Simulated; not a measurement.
Computed results, one entry a study.

```json
{"subject": "Bands by layer and vacuum level of monolayer T-MgI2, strain +2 %", "lattice_ang": [[4.2228, 0.0, 0.0], [-2.1114, 3.6571, 0.0], [0.0, 0.0, 18.44]], "atoms": [["I", 0.3333, 0.6667, 0.5881], ["Mg", 0.0, 0.0, 0.5], ["I", 0.6667, 0.3333, 0.4119]], "method": "DFT, PBEsol, plane-wave PAW, scalar-relativistic; PAW set soft_1", "program": "unnamed code", "settings_of_one_run": "cutoff 420 eV, 6×6×1 k-mesh, Fermi-Dirac occupations, smearing width 0.02 eV, photon energies (21.2, 100, 1486.7, 5950) eV, gaussian fwhm 0.6 eV, lorentzian fwhm at zero 0.1 eV, lorentzian slope 0.05 eV per eV, sample temperature 20 K, light linear, analyser angle 30 deg from the beam (unpolarised) or the polarisation (linear), emission gaussian fwhm 0.5 eV, emission angle 30 deg from the normal, DOS method Gaussian, spectral half width 0.15 eV, supercell matrix ([1, 0, 0], [0, 1, 0], [0, 0, 1]), primitive lattice ([4.2228, 0.0, 0.0], [-2.1114, 3.657052, 0.0], [0.0, 0.0, 18.44]) Å, paw, PAW set soft 1", "cost": "2 runs, 21 s in all on 4 threads of Intel Xeon at 2.50GHz (Skylake/Cascade Lake), shared host (the runs of this entry)", "notes": "The program’s warnings: xc potential rough in thin density. Spin–orbit coupling is left out, which matters for the heavy atoms here. The affinity uses the Kohn–Sham gap, which is too small, so the true affinity is lower and the true ionisation potential usually higher.", "results": {"ionisation_potential": "6.57 eV", "electron_affinity_kohn_sham": "2.88 eV"}}
```

[Logs are printed without paths, hosts, clocks, repeated set-up lines and the standing remarks that a program may print on its own settings, such as how far it seeks lower states.]

[Hosts, paths, dates, database ids (printed as entryN), source tags and the programs' standing remarks are cut or masked in the printed files.]

[Maps of the electrostatic potential energy from the program leave out the sawtooth potential of an applied field or a dipole correction, so their vacuum need not be flat; work functions include it.]
